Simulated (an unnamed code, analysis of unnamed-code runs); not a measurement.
# Migration in Li2O (Fm-3m): H transfer from O to O, charge 0, part 2 of 2

How high is the barrier when H changes place in Li2O (Fm-3m)? The case: H transfer from O to O, charge 0, in a cell of 81 host atoms with 1 H put in.

unnamed code; plane-wave PAW DFT, PBEsol; relaxation of all atoms of a defect supercell; PAW set soft_1.

So far: Set-up; Relaxation of the start point, charge 0.

## Step 2: Relaxation of the start point, charge 0 (continued)

Step by step:

```csv
step,energy less that of the first step (eV),largest force component (eV/Å)
1,0.0000,3.6883
2,-0.9564,2.3184
3,-2.0035,1.0209
4,-2.2978,0.7260
5,-2.4769,0.2748
6,-2.5440,0.4737
7,-2.6030,0.5827
8,-2.7093,0.6638
9,-2.8198,0.6637
10,-2.9713,0.6146
11,-3.1063,0.4901
12,-3.2303,0.2937
13,-3.2756,0.0195
14,-3.2756,0.0194
```

The atoms that moved most (Å, from the sites as typed, ahead of the random displacement, the mean shift of all atoms taken out):

```csv
atom,dx,dy,dz,length
H82,-0.003,-1.564,0.689,1.709
O72,0.001,0.068,-0.008,0.068
O45,0.000,0.020,-0.056,0.059
O69,-0.048,0.019,-0.009,0.052
O54,0.047,0.020,-0.008,0.052
O78,0.001,0.020,0.040,0.044
Li62,-0.001,0.030,-0.010,0.032
Li71,0.004,0.030,-0.005,0.030
```

Neighbours of H82 at the end:

```csv
atom,distance (Å)
Li68,1.977
Li31,1.978
Li40,1.978
Li44,1.981
Li41,1.985
Li37,1.986
Li50,1.990
Li13,1.991
```

This step gave:

```yaml
free_energy: -26199.9674 eV
total_moment: 1 μB
integral_of_the_absolute_spin_density: 1.087 μB
spin_contamination: 0.001974
r_m_s_move_of_the_farther_half_of_the_atoms: 0.004988 Å
largest_move_from_the_ideal_geometry_of_this_structure_a_common_shift_of_the_far_atoms_taken_out: 1.729 Å
```

The relaxation gained 3.276 eV and ended with a largest force component of 0.019 eV/Å.

## Step 3: Relaxation of the end point, charge 0

The end point is relaxed in the same cell and settings, so that the two energies compare. Atoms more than 3.2 Å from the middle of the hop start where the first relaxation left them, the nearer ones on or close to their ideal places, with small random displacements.

q0_M1.end/input.yaml

```yaml
crystal:
  lattice:
    - [0.0, 6.86718926, 6.86718926]
    - [6.86718926, 0.0, 6.86718926]
    - [6.86718926, 6.86718926, 0.0]
  atoms:
    - { symbol: Li, position: [0.24984661, 0.24975792, 0.24991049] }
    - { symbol: Li, position: [0.08332522, 0.08320221, 0.08339096] }
[... 4 atom lines left out ...]
    - { symbol: Li, position: [0.25, 0.25, 0.91666667] }
[... 5 atom lines left out ...]
    - { symbol: Li, position: [0.25, 0.58333333, 0.58333333] }
[... 17 atom lines left out ...]
    - { symbol: Li, position: [0.58333333, 0.25, 0.58333333] }
[... 2 atom lines left out ...]
    - { symbol: Li, position: [0.58333333, 0.25, 0.91666667] }
    - { symbol: Li, position: [0.41666667, 0.08333333, 0.75] }
[... 4 atom lines left out ...]
    - { symbol: Li, position: [0.58333333, 0.58333333, 0.58333333] }
[... 3 atom lines left out ...]
    - { symbol: Li, position: [0.41666667, 0.41666667, 0.75] }
    - { symbol: O, position: [0.33333333, 0.33333333, 0.66666667] }
[... 16 atom lines left out ...]
    - { symbol: Li, position: [0.75, 0.08333333, 0.75] }
[... 5 atom lines left out ...]
    - { symbol: Li, position: [0.75, 0.41666667, 0.41666667] }
[... 3 atom lines left out ...]
    - { symbol: O, position: [0.66666667, 0.33333333, 0.66666667] }
[... 9 atom lines left out ...]
    - { symbol: H, position: [0.43463, 0.333333, 0.666667] }
basis:
  ecutwfc: 420
  xc_grid: 2
hamiltonian:
  xc: pbesol
  pseudopotentials: { kind: paw, paw: { folder: soft_1 }, xc_functional: pbe }
kpoints:
  mp_grid: { grid: [1, 1, 1], shift: [0.25, 0.25, 0.25] }
magnetization:
  spin_polarized: true
  initial_magnetization: 1
  spin_locking: { lock_magnetization: hard }
scf:
  occupations: { method: fixed }
  max_iter: 150
output:
  forces: true
relax:
  f_tol: 0.02
  max_steps: 70
  random_displacement: { amplitude: 0.01, seed: 4772 }
```

On the command line:

```sh
> dft run input.yaml --threads 4 --pin off --max-ram 8478MiB --backend cpu --events-out ev --progress --plain --runs-dir out
```

Numbers of over 12 decimals in the logs are rounded to 6 here.

What it wrote:

```text
[...]
Crystal: 82 atoms, lattice volume = 647.690 Å³
Basis set: ecut = 420 eV, 12627 PW (Γ), exchange–correlation on 144×144×144 points (8 copies of the dense FFT grid, shifted against one another)
Bands: 245, of which v1, the nominal top of the filled ones, is band 163 counted from 1 (162 counted from 0)
Symmetry: 1 space group operations
k-points: 1
[...]
Starting moments: Σ|m| = 1 μB on 82 of 82 sites
[...]
SCF iter   1: F=—  HF=-26195.638306 eV  |F-HF|=—  |Δ(HF+E_count)|=         —  Δρ=2.67e-2 (↑2.37e-2 ↓2.67e-2)  dr2=1.08e1  dr2_m=4.46e-2  M=1.000 μB ∫|m|=1.002 μB  β_m=0.30  ethr=3.10e-3  ⟨swp⟩=4.0  Hψ=1614  notcnv=0  defer=150
[...]
--- Relaxed structure (15 steps of the walk, 15 accepted, 0 SCFs on fresh bases) ---
  F+E_penalty+E_count = -26199.96783751 eV   max|allowed force component| = 9.095e-3 eV/Å
  atoms:
    - { symbol: Li, position: [0.249133, 0.247805, 0.251796] }
    - { symbol: Li, position: [0.082471, 0.081221, 0.085272] }
[...]
- { symbol: Li, position: [0.248512, 0.247119, 0.919479] }
[...]
- { symbol: Li, position: [0.582286, 0.248022, 0.585053] }
[...]
- { symbol: Li, position: [0.582735, 0.247194, 0.919398] }
    - { symbol: Li, position: [0.415728, 0.080372, 0.752718] }
[...]
- { symbol: Li, position: [0.582257, 0.580948, 0.585102] }
    [... 3 atoms left out ...]
    - { symbol: Li, position: [0.415977, 0.414744, 0.751913] }
    - { symbol: O, position: [0.329186, 0.327853, 0.671913] }
    [... 16 atoms left out ...]
    - { symbol: Li, position: [0.749887, 0.080449, 0.752654] }
    [... 9 atoms left out ...]
    - { symbol: O, position: [0.669177, 0.327960, 0.671959] }
    [... 9 atoms left out ...]
    - { symbol: H, position: [0.498628, 0.497613, 0.502522] }
[key lines of the parts left out:]
SCF converged after 4 iterations
Magnetization: 1.0000 μB (163.0000 up, 162.0000 down)
Free energy (F): -26199.967838 eV
Fermi energy:    3.937943 (↑ 3.937943, ↓ 2.945162) eV
```

The job ended after 3.2 min (4 threads of Arm Neoverse V1, shared host; peak memory 1.7 GiB; 12 min of CPU time).

Step by step:

```csv
step,energy less that of the first step (eV),largest force component (eV/Å)
1,0.0000,3.3476
2,-0.8988,2.0847
3,-1.8306,0.9966
4,-2.0988,0.3723
5,-2.2390,0.1903
6,-2.2840,0.2467
7,-2.3489,0.4124
8,-2.4299,0.6088
9,-2.5285,0.6704
10,-2.6727,0.6043
11,-2.8112,0.5475
12,-2.9497,0.4224
13,-3.0407,0.1695
14,-3.0539,0.0092
15,-3.0539,0.0091
```

The atoms that moved most (Å, from the sites as typed, ahead of the random displacement):

```csv
atom,dx,dy,dz,length
H82,0.002,-0.687,1.568,1.712
O45,-0.001,0.008,-0.066,0.066
O72,0.000,0.054,-0.019,0.058
O54,0.046,0.009,-0.019,0.051
O69,-0.046,0.008,-0.020,0.051
Li7,0.001,0.010,-0.030,0.031
Li35,-0.001,0.013,-0.026,0.029
Li34,0.000,0.015,-0.023,0.028
```

Neighbours of H82 at the end:

```csv
atom,distance (Å)
Li13,1.976
Li41,1.976
Li44,1.978
Li40,1.979
Li31,1.979
Li50,1.983
Li68,1.983
Li37,1.985
```

Read from the output:

* free energy: -26199.9678 eV
* total moment: 1 μB
* integral of the absolute spin density: 1.087 μB
* spin contamination: 0.001965
* r.m.s. move of the farther half of the atoms: 0.004767 Å
* largest move from the ideal geometry of this structure, a common shift of the far atoms taken out: 1.732 Å

The relaxation gained 3.054 eV and ended with a largest force component of 0.0091 eV/Å. The end lies within 1 meV of the start.

## Step 4: No path, charge 0

Analysis of the runs above: comparison of two relaxed ends, PBEsol; PAW set soft_1.

It gives:

| Property | Result |
| --- | --- |
| outcome | both ends relax to one structure |
| largest difference | 0.01346 Å |
| energy difference | -4.45e-4 eV |

## Step 5: What came out

```yaml
outcome: both ends relax to one structure
```

Start and end relaxed into one structure, so no band was run. The largest move in the relaxations was 1.7 Å. This doesn't show that a second stable place is lacking: the end was set up from the relaxed start, and an atom can slide across on the way. What this leaves open: one k-point off the zone centre stands for the whole zone; PBEsol makes the gap too small and tends to spread out bound carriers.

[Logs are printed without paths, hosts, clocks, repeated set-up lines and the standing remarks that a program may print on its own settings, such as how far it seeks lower states.]

[Hosts, paths, dates, database ids (printed as entryN), source tags and the programs' standing remarks are cut or masked in the printed files.]
